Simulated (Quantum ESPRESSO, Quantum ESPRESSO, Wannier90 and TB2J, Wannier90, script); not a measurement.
# TiAg: do exchange couplings predict the energies of magnetic orders?

Aim: exchange couplings of TiAg from a Wannier model, and a test of them on the energies of other orders.

Calculated with Quantum ESPRESSO, Wannier90 and TB2J; PBE, plane waves, collinear spins.

## Step 1: The structure

The structure is tetragonal, space group P4/mmm (No. 123). Conventional cell: a = 2.902 Å, b = 2.902 Å, c = 4.077 Å, α = 90.00°, β = 90.00°, γ = 90.00°. Ti has 8 Ag at 2.89 Å and 4 Ti at 2.90 Å nearest. Nearest to Ag lie 8 Ti at 2.89 Å and 4 Ag at 2.90 Å. Farther neighbours are not listed.

The cell is taken from the Crystallography Open Database. 

## Step 2: Collinear state

Isotropic couplings come from the two spin channels of a collinear state, so this run has no spin–orbit coupling. It also sets the energy scale for the windows.

Starting order: parallel moments.

The input, scf.in:

```
&control
  calculation = 'scf', prefix = 'w', outdir = './tmp', pseudo_dir = './pseudo'
/
&system
  ibrav = 0, nat = 2, ntyp = 2
  ecutwfc = 71
  occupations = 'smearing', smearing = 'fd', degauss = 0.003675
  nbnd = 29
  nspin = 2
  starting_magnetization(1) = 0.125
/
&electrons
  conv_thr = 1e-09, mixing_beta = 0.4, mixing_mode = 'plain', electron_maxstep = 100
/
CELL_PARAMETERS angstrom
 2.90200000 0.00000000 0.00000000
 0.00000000 2.90200000 0.00000000
 0.00000000 0.00000000 4.07700000
ATOMIC_SPECIES
 Ti 1.0 Ti.upf
 Ag 1.0 Ag.upf
ATOMIC_POSITIONS crystal
 Ti 0.50000000 0.50000000 0.50000000
 Ag 0.00000000 0.00000000 0.00000000
K_POINTS automatic
 7 7 5 0 0 0
```

On the command line:

```console
> OMP_NUM_THREADS=1 mpirun -n 4 pw.x -nk 4 -in scf.in > scf.out
```

The log of the run:

```text
[excerpt: banner, timings and solver notes left out]
Program PWSCF v.7.5 starts
     bravais-lattice index     =            0
     lattice parameter (alat)  =       5.4840  a.u.
     unit-cell volume          =     231.7033 (a.u.)^3
     number of atoms/cell      =            2
     number of atomic types    =            2
     number of electrons       =        31.00
     number of Kohn-Sham states=           29
     kinetic-energy cutoff     =      71.0000  Ry
     charge density cutoff     =     284.0000  Ry
     scf convergence threshold =      1.0E-09
     mixing beta               =       0.4000
     number of iterations used =            8  plain     mixing
     Exchange-correlation= PBE
                           (   1   4   3   4   0   0   0)
     celldm(1)=   5.483985  celldm(2)=   0.000000  celldm(3)=   0.000000
     celldm(4)=   0.000000  celldm(5)=   0.000000  celldm(6)=   0.000000
     crystal axes: (cart. coord. in units of alat)
               a(1) = (   1.000000   0.000000   0.000000 )
               a(2) = (   0.000000   1.000000   0.000000 )
               a(3) = (   0.000000   0.000000   1.404893 )
     reciprocal axes: (cart. coord. in units 2 pi/alat)
               b(1) = (  1.000000  0.000000  0.000000 )
               b(2) = (  0.000000  1.000000  0.000000 )
               b(3) = (  0.000000  0.000000  0.711798 )
     PseudoPot. # 1 for Ti read from file:
     ./pseudo/Ti.upf
     Pseudo is Norm-conserving + core correction, Zval = 12.0
     Generated using ONCVPSP code by D. R. Hamann
     PseudoPot. # 2 for Ag read from file:
     ./pseudo/Ag.upf
     Pseudo is Norm-conserving + core correction, Zval = 19.0
     Generated using ONCVPSP code by D. R. Hamann
     atomic species   valence    mass     pseudopotential
     Ti               12.00     1.00000     Ti( 1.00)
     Ag               19.00     1.00000     Ag( 1.00)
     Starting magnetic structure
     atomic species   magnetization
     Ti              0.125
     Ag              0.000
     16 Sym. Ops., with inversion, found
   Cartesian axes
     site n.     atom                  positions (alat units)
         1        Ti     tau(   1) = (   0.5000000   0.5000000   0.7024466  )
         2        Ag     tau(   2) = (   0.0000000   0.0000000   0.0000000  )
     number of k points=    30  Fermi-Dirac smearing, width (Ry)=  0.0037
[... cut ...]
          k = 0.2857 0.4286 0.2847 (  2333 PWs)   bands (ev):
   -76.8677 -40.9433 -40.3486 -40.3245 -40.3194 -17.3823 -17.2894 -17.1611
    10.0253  10.1606  10.5832  11.1318  11.3961  14.0487  14.6276  15.5786
    17.5524  18.3565  19.3700  20.4405  21.7789  23.7567  25.9552  28.1127
    28.3810  30.4869  33.4343  35.1344  38.5454
          k = 0.4286 0.4286 0.0000 (  2336 PWs)   bands (ev):
   -76.8659 -40.9304 -40.3462 -40.3458 -40.3215 -17.3605 -17.2741 -17.2720
     9.4735  10.0589  10.0704  10.4696  12.2355  14.8175  16.8040  17.1344
    17.3413  17.7457  18.0818  20.0784  23.9966  25.6078  25.7119  26.6943
    27.6253  27.7928  32.8354  33.0519  33.4908
          k = 0.4286 0.4286 0.1424 (  2329 PWs)   bands (ev):
   -76.8659 -40.9301 -40.3462 -40.3460 -40.3218 -17.3640 -17.2744 -17.2725
     9.5656  10.1340  10.1370  10.7388  12.2247  14.5847  15.5866  16.0778
    17.7883  18.9343  19.0056  20.5049  23.2964  24.3796  25.6584  26.4829
    26.5595  28.3118  32.9811  34.0674  35.3763
          k = 0.4286 0.4286 0.2847 (  2342 PWs)   bands (ev):
   -76.8661 -40.9296 -40.3463 -40.3462 -40.3222 -17.3697 -17.2749 -17.2735
     9.7275  10.2361  10.2784  11.3041  12.2007  14.1152  14.6692  15.2193
    17.8575  19.4404  20.5603  22.0865  22.2272  23.1694  24.4968  25.7578
    25.9640  27.7945  35.3297  36.7598  38.0888
     the Fermi energy is    15.6295 ev
!    total energy              =    -428.73343094 Ry
     estimated scf accuracy    <          3.3E-10 Ry
     smearing contrib. (-TS)   =      -0.00129017 Ry
     internal energy E=F+TS    =    -428.73214077 Ry
     The total energy is F=E-TS. E is the sum of the following terms:
     one-electron contribution =    -174.40800078 Ry
     hartree contribution      =     101.29356901 Ry
     xc contribution           =     -63.75464047 Ry
     ewald contribution        =    -291.86306853 Ry
     total magnetization       =     1.06 Bohr mag/cell
     absolute magnetization    =     1.06 Bohr mag/cell
     convergence has been achieved in  13 iterations
     XML data file, charge density, pseudopotentials, collected wavefunctions
     Called by init_run:
     Called by electrons:
     Called by c_bands:
     Called by *egterg:
     Called by h_psi:
                                        0.00s GPU  (     660 calls)
     General routines
     Parallel routines
=------------------------------------------------------------------------------=
   JOB DONE.
=------------------------------------------------------------------------------=
=------------------------------------------------------------------------------=
   JOB DONE.
=------------------------------------------------------------------------------=
```

Elapsed: 15 s, on 4 MPI ranks of Arm Neoverse V2, shared host.

This step gave:

```yaml
fermi_energy: 15.63 eV
magnetization: 1.06 μB
absolute_magnetization: 1.06 μB
```

Spin moment in the sphere by atom:

| atom | spin moment in the sphere (μB) |
| --- | --- |
| Ti1 | 0.778 |
| Ag2 | 0.065 |

The run ends ferromagnetic, in the typed pattern.

## Step 3: States on the Wannier mesh

This interface needs every point of a uniform mesh, without symmetry, and many empty states for the outer window.

The input, nscf.in:

```
&control
  calculation = 'nscf', prefix = 'w', outdir = './tmp', pseudo_dir = './pseudo', verbosity = 'low'
/
&system
  ibrav = 0, nat = 2, ntyp = 2
  ecutwfc = 71
  occupations = 'smearing', smearing = 'fd', degauss = 0.003675
  nbnd = 46
  nspin = 2
  starting_magnetization(1) = 0.125
  nosym = .true., noinv = .true.
/
&electrons
  conv_thr = 1e-09, mixing_beta = 0.4, mixing_mode = 'plain', electron_maxstep = 100, diago_full_acc = .true.
/
CELL_PARAMETERS angstrom
 2.90200000 0.00000000 0.00000000
 0.00000000 2.90200000 0.00000000
 0.00000000 0.00000000 4.07700000
ATOMIC_SPECIES
 Ti 1.0 Ti.upf
 Ag 1.0 Ag.upf
ATOMIC_POSITIONS crystal
 Ti 0.50000000 0.50000000 0.50000000
 Ag 0.00000000 0.00000000 0.00000000
K_POINTS crystal
100
 0.0000000000 0.0000000000 0.0000000000 0.01000000
 0.0000000000 0.0000000000 0.2500000000 0.01000000
 0.0000000000 0.0000000000 0.5000000000 0.01000000
 ... (the rest of the uniform mesh)
```

On the command line:

```console
> OMP_NUM_THREADS=1 mpirun -n 4 pw.x -nk 4 -in nscf.in > nscf.out
```

The log of the run:

```text
[excerpt: banner, timings and solver notes left out]
[banner, memory and clock lines left out]
     bravais-lattice index     =            0
     lattice parameter (alat)  =       5.4840  a.u.
     unit-cell volume          =     231.7033 (a.u.)^3
     number of atoms/cell      =            2
     number of atomic types    =            2
     number of electrons       =        31.00
     number of Kohn-Sham states=           46
     kinetic-energy cutoff     =      71.0000  Ry
     charge density cutoff     =     284.0000  Ry
[...]
new r_m :   0.4111 (alat units)  2.2547 (a.u.) for type    2
     The potential is recalculated from file :
     ./tmp/w.save/charge-density
     Starting wfcs are   20 randomized atomic wfcs +   26 random wfcs
     Band Structure Calculation
     End of band structure calculation
     Number of k-points >= 100: set verbosity='high' to print the bands.
     the Fermi energy is    15.7510 ev
     (compare with:    15.6295 eV, computed in scf)
     XML data file, pseudopotentials, collected wavefunctions
                                        0.00s GPU  (    1738 calls)
                                        0.00s GPU  (    1738 calls)
```

It took 46 s on 4 MPI ranks.

## Step 4: The interface to Wannier90, spin up

Overlaps and projections are written for Wannier90; the same call with spin_component = 'down' serves the other channel.

The input, pw2wan.in:

```
&inputpp
  outdir = './tmp', prefix = 'w', seedname = 'w_up'
  write_mmn = .true., write_amn = .true., spin_component = 'up'
/
```

On the command line:

```console
> OMP_NUM_THREADS=1 mpirun -n 4 pw2wannier90.x -in pw2wan.in > pw2wannier90_up.out
```

The log of the run:

```text
[excerpt: banner, timings and solver notes left out]
[banner, memory and clock lines left out]
     Reading nscf_save data
     ./tmp/w.save/
     IMPORTANT: XC functional enforced from input :
     Exchange-correlation= PBE
                           (   1   4   3   4   0   0   0)
     Any further DFT definition will be discarded
     Please, verify this is what you really want
     Reading collected, re-writing distributed wavefunctions
      Spin CASE ( up )
  Wannier mode is: standalone
  -----------------
  *** Reading nnkp
  -----------------
[...]
[... cut ...]
    0.000000    0.000000    0.000000  2  4  1    1.000000
    0.000000    0.000000    0.000000  2  5  1    1.000000
  Reading data about k-point neighbours
  All neighbours are found
  Opening pp-files
  *** Compute  A projections
  Number of local k points =      200
  AMN calculated
  ---------------
  *** Compute  M
  ---------------
  Number of local k points =      200
  MMN calculated
  *** Orbital terms are not computed
  *** SHC terms are not computed
  ----------------
  *** Write bands
  ----------------
  *** Plot info is not printed
  *** Parity info is not printed
  ------------
  *** Stop pp
  ------------
     Internal routines:
     Internal routines:
```

The job ended after 12 s (4 MPI ranks).

## Step 5: Wannier90, spin up

The subspace is chosen for smoothness across the zone with the frozen states kept; with no localisation steps the functions are the projections of the trial orbitals on that subspace.

The input, w_up.win:

```
num_wann = 18
num_bands = 38
exclude_bands = 1-8
dis_win_max = 55.59
dis_froz_max = 18.63
dis_num_iter = 100
dis_conv_tol = 1e-7
dis_mix_ratio = 0.8
num_iter = 0
conv_tol = 1e-6
conv_window = 4
num_print_cycles = 50
guiding_centres = true
write_hr = true
write_xyz = true
begin projections
f=0.500000,0.500000,0.500000:s;p;d
f=0.000000,0.000000,0.000000:s;p;d
end projections
begin unit_cell_cart
ang
 2.90200000 0.00000000 0.00000000
 0.00000000 2.90200000 0.00000000
 0.00000000 0.00000000 4.07700000
end unit_cell_cart
begin atoms_frac
Ti 0.50000000 0.50000000 0.50000000
Ag 0.00000000 0.00000000 0.00000000
end atoms_frac
mp_grid = 5 5 4
begin kpoints
 0.0000000000 0.0000000000 0.0000000000
 0.0000000000 0.0000000000 0.2500000000
 0.0000000000 0.0000000000 0.5000000000
 ... (the rest of the uniform mesh)
end kpoints
```

On the command line:

```console
> OMP_NUM_THREADS=1 mpirun -n 4 wannier90.x w_up > wannier90_up.out
```

The log of the run:

```text
[excerpt: banners, tables of k-points and intermediate centres left out]
                                    SYSTEM
                                    ------
                              Lattice Vectors (Ang)
                    a_1     2.902000   0.000000   0.000000
                    a_2     0.000000   2.902000   0.000000
                    a_3     0.000000   0.000000   4.077000
                   Unit Cell Volume:      34.33488  (Ang^3)
                        Reciprocal-Space Vectors (Ang^-1)
                    b_1     2.165122   0.000000   0.000000
[...]
 All done: wannier90 exiting
```

Hardware: 4 MPI ranks.

This step gave:

| Quantity | Value |
| --- | --- |
| gauge-invariant spread | 13.44 Å² |
| diagonal spread | 0 Å² |
| off-diagonal spread | 9.861 Å² |
| total spread | 23.30 Å² |

Interpolated by postw90 (geninterp) along a path through the zone, the model misses the run's bands near the Fermi energy by 15 meV r.m.s. (79 meV at most).

## Step 6: Wannier90, spin down

w_dn.win is the same file as w_up.win; the overlaps are those of the other spin channel.

On the command line:

```console
> OMP_NUM_THREADS=1 mpirun -n 4 wannier90.x w_dn > wannier90_dn.out
```

The log of the run:

```text
[excerpt: banners, tables of k-points and intermediate centres left out]
                                    SYSTEM
                                    ------
                              Lattice Vectors (Ang)
                    a_1     2.902000   0.000000   0.000000
                    a_2     0.000000   2.902000   0.000000
                    a_3     0.000000   0.000000   4.077000
                   Unit Cell Volume:      34.33488  (Ang^3)
                        Reciprocal-Space Vectors (Ang^-1)
                    b_1     2.165122   0.000000   0.000000
[...]
 All done: wannier90 exiting
```

Read from the output:

- gauge-invariant spread: 13.49 Å²
- diagonal spread: 0 Å²
- off-diagonal spread: 9.915 Å²
- total spread: 23.40 Å²

Interpolated by postw90 (geninterp) along a path through the zone, the model misses the run's bands near the Fermi energy by 17 meV r.m.s. (69 meV at most).

(Continued in part 2 of 2.)

[Logs and program files are shortened in this print: banners, set-up blocks, solver, clock and traceback lines can be left out without a mark of their own.]

[Logs are printed without paths, hosts, clocks, repeated set-up lines and the standing remarks that a program may print on its own settings, such as how far it seeks lower states.]

[Hosts, paths, dates, database ids (printed as entryN), source tags and the programs' standing remarks are cut or masked in the printed files.]

[Where a cell is said to come from a database of computed structures, the database is the Materials Project.]

[Lattice constants of own cells that a recipe calls measured were typed without a cited source.]
